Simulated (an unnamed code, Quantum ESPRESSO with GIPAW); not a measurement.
# Solid-state NMR of Cs2Se by GIPAW

Aim: the magnetic shielding tensor of every site in Cs2Se and the field gradients at its nuclei.

Method: DFT, LDA, plane-wave PAW (pslibrary 1.0.0 recipes), scalar-relativistic, GIPAW; a patched development version of the program, in Quantum ESPRESSO with GIPAW 8.0dev (patched build).

## 1. Set-up

The structure is trigonal, space group P-3m1 (No. 164). Conventional cell: a = 5.505 Å, b = 5.505 Å, c = 6.626 Å, α = 90.00°, β = 90.00°, γ = 120.00°. Nearest to Cs lie 3 Se at 3.48 Å. Nearest to Se lie 6 Cs at 3.48 Å. Farther neighbours and most contacts between anions are not listed.

Structure file:

```cif
data_structure
_symmetry_space_group_name_H-M 'P-3m1'
_symmetry_Int_Tables_number 164
_cell_length_a 5.5050
_cell_length_b 5.5050
_cell_length_c 6.6264
_cell_angle_alpha 90.000
_cell_angle_beta 90.000
_cell_angle_gamma 120.000
_cell_volume 173.91
loop_
_atom_site_label
_atom_site_type_symbol
_atom_site_symmetry_multiplicity
_atom_site_Wyckoff_symbol
_atom_site_fract_x
_atom_site_fract_y
_atom_site_fract_z
_atom_site_occupancy
Cs1 Cs 2 d 0.33333 0.66667 0.21402 1
Se1 Se 1 a 0.00000 0.00000 0.00000 1
```

The cell is a computed entry of the Materials Project; it need not be the form that is stable at ambient conditions.

This structure had its atoms relaxed beforehand (DFT, LDA, plane-wave PAW, default files (PAW set soft_2), scalar-relativistic, the unnamed code), starting from the database entry, since shieldings follow bond lengths closely.

## 2. The SCF step

GIPAW is a response on top of the ground state, so the wavefunctions come first. Their errors pass straight into the induced current, hence the tight threshold. No empty states are asked for: the response is solved without them. The mesh has a spacing of 0.27 Å⁻¹ at most. The PAW files were made with ld1.x from the pslibrary 1.0.0 recipes, with GIPAW reconstruction switched on.

Contents of scf.in:

```
&control
  calculation = 'scf'
  prefix = 'x'
  outdir = './tmp/'
  pseudo_dir = './'
/
&system
  ibrav = 0
  nat = 3
  ntyp = 2
  ecutwfc = 55
  ecutrho = 330
  nbnd = 12
/
&electrons
  conv_thr = 1.0d-10
  mixing_beta = 0.7
  electron_maxstep = 100
/
ATOMIC_SPECIES
  Cs 132.905 Cs.lda-spn-kjpaw_psl.1.0.0-gipaw.UPF
  Se 78.971 Se.lda-n-kjpaw_psl.1.0.0-gipaw.UPF
CELL_PARAMETERS angstrom
  5.50500667 0.00000000 0.00000000
  -2.75250333 4.76747562 0.00000000
  0.00000000 0.00000000 6.62641403
ATOMIC_POSITIONS crystal
  Cs 0.33333333 0.66666667 0.21402025
  Cs 0.66666667 0.33333333 0.78597975
  Se -0.00000000 -0.00000000 0.00000000
K_POINTS automatic
  5 5 4 0 0 0
```

On the command line:

```sh
$ mpirun -np 2 pw.x -nk 2 -in scf.in > scf.out
```

What it wrote:

```text
[...]
as large as its charge; the limit is 4.5
     Functions over the limit replaced by smooth ones with the moment of the charge, as mend_augmentation asks: 3
     This moves results (see INPUT_PW). Waves and levels in the save fit builds from 8.0dev_s219 on
     using ibrav=0 with symmetry is DISCOURAGED, use correct ibrav instead

     bravais-lattice index     =            0
     lattice parameter (alat)  =      10.4030  a.u.
     unit-cell volume          =    1173.6038 (a.u.)^3
     number of atoms/cell      =            3
     number of atomic types    =            2
     number of electrons       =        24.00
     number of Kohn-Sham states=           12
     kinetic-energy cutoff     =      55.0000  Ry
     charge density cutoff     =     330.0000  Ry
     scf convergence threshold =      1.0E-10
     mixing beta               =       0.7000
     number of iterations used =            8  plain     mixing
     Exchange-correlation= SLA-PZ-NOGX-NOGC
                           (   1   1   0   0   0   0   0)
[...]
Cs                9.00   132.90500     Cs( 1.00)
     Se                6.00    78.97100     Se( 1.00)

     12 Sym. Ops., with inversion, found
[...]
number of k points=    17
[...]
Dense  grid:   118843 G-vectors     FFT dimensions: (  64,  64,  75)

     Smooth grid:    64721 G-vectors     FFT dimensions: (  50,  50,  60)

     Initial potential from superposition of free atoms

     starting charge      23.9340, renormalised to      24.0000
     Starting wfcs are   14 randomized atomic wfcs

     Self-consistent Calculation

     iteration #  1     ecut=    55.00 Ry     beta= 0.70
     Davidson diagonalization with overlap
     ethr =  1.00E-02,  avg # of iterations =  1.0

     total energy              =    -989.67498211 Ry
     estimated scf accuracy    <       0.54495582 Ry

     iteration #  2     ecut=    55.00 Ry     beta= 0.70
     Davidson diagonalization with overlap
     ethr =  2.27E-03,  avg # of iterations =  6.4

     total energy              =    -989.85597575 Ry
     estimated scf accuracy    <       0.88649207 Ry

     iteration #  3     ecut=    55.00 Ry     beta= 0.70
     Davidson diagonalization with overlap
     ethr =  2.27E-03,  avg # of iterations =  5.0

     total energy              =    -990.02001860 Ry
     estimated scf accuracy    <       0.00523600 Ry

[...]
total energy              =    -990.03117325 Ry
[...]
iteration # 31     ecut=    55.00 Ry     beta= 0.70
     Davidson diagonalization with overlap
     ethr =  2.37E-12,  avg # of iterations =  4.4

     total energy              =    -990.03117325 Ry
     estimated scf accuracy    <          2.9E-10 Ry

     iteration # 32     ecut=    55.00 Ry     beta= 0.70
     Davidson diagonalization with overlap
     ethr =  1.23E-12,  avg # of iterations =  4.9

     End of self-consistent calculation
     [one-electron energies left out]

!    total energy              =    -990.03117325 Ry
     total all-electron energy =    -35977.579793 Ry
     estimated scf accuracy    <          6.1E-11 Ry

     The total energy is the sum of the following terms:
     one-electron contribution =     -26.57950973 Ry
     hartree contribution      =      22.14283957 Ry
     xc contribution           =     -48.84934441 Ry
     ewald contribution        =     -72.48395355 Ry
     one-center paw contrib.   =    -864.26120514 Ry

     convergence has been achieved in  32 iterations
[...]
JOB DONE.
```

It converged in 32 cycles to an estimated accuracy of 6e-11 Ry, on 17 irreducible k-points.

## 3. Magnetic response

The job finds the current that a weak uniform field induces (applied as a long wave, q_gipaw) and the field that this current makes at each nucleus. On atoms with p or d valence electrons much of the paramagnetic part arises close to the nucleus, where the PAW partial waves rebuild the true states. pawproj makes the reconstruction use the PAW data sets' own projectors.

Contents of nmr.in:

```
&inputgipaw
  job = 'nmr'
  prefix = 'x'
  tmp_dir = './tmp/'
  restart_mode = 'from_scratch'
  verbosity = 'low'
  q_gipaw = 0.01
  spline_ps = .true.
  conv_threshold = 1.0d-14
  use_nmr_macroscopic_shape = .true.
  pawproj(1) = .true.
  pawproj(2) = .true.
/
```

On the command line:

```sh
$ mpirun -np 2 gipaw.x -in nmr.in > nmr.out
```

What it wrote:

```text
[banner, memory and clock lines left out]
[a note of our patched build left out]

     Parallelizing q-star over 1 images

     IMPORTANT: XC functional enforced from input :
     Exchange-correlation= PZ
                           (   1   1   0   0   0   0   0)
     Any further DFT definition will be discarded
     Please, verify this is what you really want

     In Cs.lda-spn-kjpaw_psl.1.0.0-gipaw.UPF the largest augmentation function (projectors 1 and 5, L = 1) is 16.7 times
     as large as its charge; the limit is 4.5
     Functions over the limit replaced by smooth ones with the moment of the charge, as in the saved run: 3
[...]
projs nearly linearly dependent: l=0  n1,n2= 2, 3  s=  0.99605075
[...]
projs nearly linearly dependent: l=0  n1,n2= 1, 2  s=  0.99206690
[...]
WARNING: some symmetry operations do not permute x, y and z, so the susceptibility and the shape term are
     wrong: all shieldings move alike (in wurtzite BN nosym gave 13 and 6 ppm more at 3 and 6 points an axis).
     Run pw.x with nosym, and raise the mesh until the susceptibility stays

     alpha_pv=     43.0568 eV

     spline_ps is .false., expect some extrapolation errors

     q-space interpolation up to    66.00 Rydberg

     GIPAW job: nmr
     NMR macroscopic correction: yes
             0.6667          0.0000          0.0000
             0.0000          0.6667          0.0000
             0.0000          0.0000          0.6667
[...]
Computing the magnetic susceptibility     isolve=0    ethr=  0.1000E-13
     Starting from scratch
     k-point #    1 of    17      pool #  1
[...]
End of magnetic susceptibility calculation

     f-sum rule (1st term):
           -30.6774          0.0000          0.0000
             0.0000        -30.6774          0.0000
             0.0000          0.0000        -30.6526

     f-sum rule (2nd term):
             0.9417         -0.0000          0.0000
            -0.0000          0.9417         -0.0000
             0.0000          0.0000          0.9215

     f-sum rule (should be   -29.7299):
           -29.7356          0.0000          0.0000
             0.0000        -29.7356         -0.0000
             0.0000          0.0000        -29.7311

[... susceptibilities left out ...]
     Contributions to the NMR chemical shifts: -------------------------------

     Macroscopic shape contribution in ppm:                    6.21
             6.1677         -0.0000          0.0000
            -0.0000          6.1677          0.0000
            -0.0000         -0.0000          6.3017

     Core contribution in ppm:

     Atom  1  Cs  pos: ( -0.000000  0.577350  0.257618)  core sigma:        5981.38
     Atom  2  Cs  pos: (  0.500000  0.288675  0.946089)  core sigma:        5981.38
     Atom  3  Se  pos: (  0.000000  0.000000  0.000000)  core sigma:        2988.80

     Bare contribution in ppm:

     Atom  1  Cs  pos: ( -0.000000  0.577350  0.257618)  bare sigma:          97.77
[...]
Atom  2  Cs  pos: (  0.500000  0.288675  0.946089)  bare sigma:          97.77
[...]
Atom  3  Se  pos: (  0.000000  0.000000  0.000000)  bare sigma:          26.75
[...]
Diamagnetic contribution in ppm:

     Atom  1  Cs  pos: ( -0.000000  0.577350  0.257618)  dia sigma:         -36.44
[...]
Atom  2  Cs  pos: (  0.500000  0.288675  0.946089)  dia sigma:         -36.44
[...]
Atom  3  Se  pos: (  0.000000  0.000000  0.000000)  dia sigma:         -13.09
[...]
Paramagnetic contribution in ppm:

     Atom  1  Cs  pos: ( -0.000000  0.577350  0.257618)  para sigma:       -3348.97
[...]
Atom  2  Cs  pos: (  0.500000  0.288675  0.946089)  para sigma:       -3348.97
[...]
Atom  3  Se  pos: (  0.000000  0.000000  0.000000)  para sigma:       -2155.59
[...]
Paramagnetic US occ-occ contribution in ppm:

     Atom  1  Cs  pos: ( -0.000000  0.577350  0.257618)  para_oo sigma:          -2.14
[...]
Atom  2  Cs  pos: (  0.500000  0.288675  0.946089)  para_oo sigma:          -2.14
[...]
Atom  3  Se  pos: (  0.000000  0.000000  0.000000)  para_oo sigma:          19.37
[...]
Paramagnetic US L_R Q_R contribution in ppm:

     Atom  1  Cs  pos: ( -0.000000  0.577350  0.257618)  para_lq sigma:        2204.99
[...]
Atom  2  Cs  pos: (  0.500000  0.288675  0.946089)  para_lq sigma:        2204.99
[...]
Atom  3  Se  pos: (  0.000000  0.000000  0.000000)  para_lq sigma:         513.72
[...]
Total NMR chemical shifts in ppm: ---------------------------------------
     (adopting the Simpson convention for anisotropy and asymmetry)-----------

     Atom  1  Cs  pos: ( -0.000000  0.577350  0.257618)  Total sigma:        4902.82
          5097.8138          0.0000         -0.0000
             0.0000       5097.8138          0.0000
            -0.0000          0.0000       4512.8199

     Cs      1    anisotropy:   -584.99    eta:    0.0000
[...]
Atom  2  Cs  pos: (  0.500000  0.288675  0.946089)  Total sigma:        4902.82
[... its tensor is left out ...]
     Atom  3  Se  pos: (  0.000000  0.000000  0.000000)  Total sigma:        1386.17
          1487.1937          0.0000          0.0000
             0.0000       1487.1936          0.0000
             0.0000          0.0000       1184.1207

     Se      3    anisotropy:   -303.07    eta:    0.0000
[...]
```

The f-sum rule is met to 0.0057 of 29.7 (0.02 %). Converged shieldings require that this miss be small, but a small miss does not prove them. gipaw.x warns that with these symmetry operations the susceptibility and the shape term are unreliable; the other terms are not touched. This build smooths some augmentation functions of the files as it reads them, which, it says, moves results; by how much was not measured here.

From the symmetric part of each tensor, with principal values σ11 ≤ σ22 ≤ σ33: σ_iso is their mean, the span is σ33 − σ11 and the skew 3(σ_iso − σ22)/span. (gipaw.x prints an anisotropy in another convention.)

```
site  atom no.  atoms in cell  σ_iso (ppm)  span (ppm)   skew
  Cs         1              2         4897         585  -1.00
  Se         3              1       1380.0       303.2  -1.00
```

The printed totals hold a macroscopic shape term of 6.2 ppm, which is taken off the shieldings here and below (some reference lines add a sphere's term back, as they say). It is the term of a spherical sample, from the valence susceptibility, a rough estimate, since the susceptibility converges slowly and lacks part of the PAW terms, above all in hexagonal and trigonal cells. Differences within the crystal don't depend on it, but shieldings of different compounds can't be compared to better than a few ppm without it.

An axis of order three or more runs through Cs and Se, so two principal values coincide and the skew is ±1. In this run the largest span among the lighter atoms is that of Se (site symmetry -3m), with principal values 1177.8, 1481.0 and 1481.0 ppm.

How the isotropic values are made up (ppm). The core part is that of the free atom's core; bare is the current of the smooth valence states; the last two are what the PAW spheres add to the diamagnetic and the paramagnetic current:

| site | core | bare | reconstruction, dia | reconstruction, para |
| --- | --- | --- | --- | --- |
| Cs | 5981.4 | 97.8 | -36.4 | -1146.1 |
| Se | 2988.8 | 26.8 | -13.1 | -1622.5 |

## 4. Field gradients

133Cs has a quadrupole moment, which couples to the field gradient and broadens the lines. The gradient is a property of the ground-state density and needs no response; it is taken from a second code that counts the whole PAW charge. C_Q = eQV_zz/h, with Q = -0.00343 barn for 133Cs.

This step: DFT, LDA, plane-wave PAW, default files (PAW set soft_2), scalar-relativistic, field gradients (unnamed code), on the same atoms.

Contents of input.yaml:

```yaml
crystal:
  lattice:
    - [5.5050066668, 0.0, 0.0]
    - [-2.7525033334, 4.7674756215, 0.0]
    - [0.0, 0.0, 6.6264140343]
  atoms:
    - { symbol: Cs, position: [0.3333333333, 0.6666666667, 0.2140202545] }
    - { symbol: Cs, position: [0.6666666667, 0.3333333333, 0.7859797455] }
    - { symbol: Se, position: [0.0, 0.0, 0.0] }
kpoints:
  mp_grid: { grid: [5, 5, 4] }
scf:
  occupations: { method: fixed }
hamiltonian:
  xc: lda
output:
  forces: false
  stress: false
  efg: { quadrupole_moments_barn: { Cs: -0.00343 } }
```

On the command line:

```sh
$ dft run input.yaml --threads 2 --pin off --max-ram 4096MiB --backend cpu --events-out ev --progress --plain --runs-dir out
```

What it wrote:

```text
[... set-up, SCF cycles and energies left out ...]
--- PAW observables at the nuclei: V_zz in 10²¹ V/m², potentials from the cell's mean, atoms counted from 1 ---
  atom   1  Cs V_zz =   +10.442815   η = 0.0000   by run symmetry: allowed   C_q = -0.8661 MHz
  atom   2  Cs V_zz =   +10.442815   η = 0.0000   by run symmetry: allowed   C_q = -0.8661 MHz
  atom   3  Se V_zz =    +2.747497   η = 0.0000   by run symmetry: allowed
[the lines on potentials at the nuclei are left out]
```

Elapsed: 1.8 s, on 2 threads; peak memory 0.46 GiB; 3.1 s of CPU time.

gipaw.x (job efg) gives them too; on PAW files it lacks the augmentation charge of neighbouring atoms. V_zz in 10²¹ V/m²:

```
site  unnamed  gipaw.x  η_Q, first  η_Q, second
  Cs  10.443   10.559        0.00         0.00
  Se   2.747    3.002        0.00         0.00
```

Gradients over 0.05 agree within 10 %.

Among nuclei of half-integer spin the second-order effect is largest for 133Cs on Cs (spin 7/2, C_Q -0.87 MHz): at 9.4 T it moves the centre of gravity of the MAS line by -0.68 ppm from δ_iso, and by a quarter of that at twice the field, by δ_Q = −(3/40)(C_Q/ν0)²(1 + η²/3)[I(I+1) − 3/4]/[I²(2I−1)²] × 10⁶ ppm with ν0 = 52.9 MHz.

## 5. NMR parameters by site

Covalently bonded atoms count as neighbours within 1.18 times the sum of their radii. Otherwise a cation's neighbours lie within 1.2 times its shortest bond (1.3 for large cations, each anion's radius taken off where they differ), and an anion's are the cations that count it.

```csv
site,atom no.,atoms in cell,surroundings,bonds (Å),σ_iso (ppm),C_Q (MHz),η_Q
Cs,1,2,CsSe3,3.480,4897,-0.87,0.00
Se,3,1,bound to Cs6,3.480,1380.0,-,-
```

Simulated spectrum: 77Se MAS at 20 kHz, 23.5 T (191.7 MHz), lines broadened by 3 ppm; the axis counts ppm from the isotropic position of Se, as −Δσ; rigid lattice, with dipolar and J couplings left out. Lines over 1.5 % of the strongest (ppm: area): 208.7: 0.10, 104.3: 0.21, 0.0: 1.00, -104.3: 0.38, -208.7: 0.03. Spinning sidebands lie 104.3 ppm apart.

## 6. What the settings change

Each row names what was changed: the structure as given shows what the relaxation did; another cell volume at fixed fractional coordinates shows the pull of bond length.

Changes of σ_iso (ppm) against the run above (LDA, cutoffs 55 and 330 Ry, mesh 5×5×4).

```csv
run,f-sum miss,Cs,Se
structure as given,0.0088,+109.8,-62.5
volume × 0.960,0.0059,-67.0,-49.7
```

The largest move is +109.8 ppm, on Cs, from structure as given.

## 7. Outcome

| Property | Result |
| --- | --- |
| 77Se shielding without shape term | 1380.0 ppm |
| 133Cs shielding without shape term | 4897 ppm |
| 133Cs size of C_Q | 0.87 MHz |

**Reading.** 77Se has one site (bound to Cs6), with isotropic shielding 1380.0 ppm (shape term left out). A shift needs a reference, δ = σ_ref − σ, fixed on measured compounds; for 77Se of this kind at this level too few were at hand, or they scattered too widely about a line, so none is given. A finer mesh and a higher cutoff were not carried through on these files. Spin-orbit coupling is missing, which matters for Cs; it can also move field gradients at such atoms, by some per cent and up to a factor of two. The scalar-relativistic files are used with non-relativistic response operators, which weighs most on the heavy atoms' own shieldings. This build of gipaw.x prints that it is not audited and that its numbers are no references by themselves. It also reports spline_ps as false although the input sets it; why was not traced. Without spin-orbit coupling, gradients at and beside the heavy atoms are unsure.

[Banner, clock, file and message-heading lines were taken out of the pw.x and gipaw.x logs.]

[Logs are printed without paths, hosts, clocks, repeated set-up lines and the standing remarks that a program may print on its own settings, such as how far it seeks lower states.]

[Hosts, paths, dates, database ids (printed as entryN), source tags and the programs' standing remarks are cut or masked in the printed files.]

[Where no reference line passes its bar on scatter, no shift is given, so a measured shift of this compound may stand uncompared.]
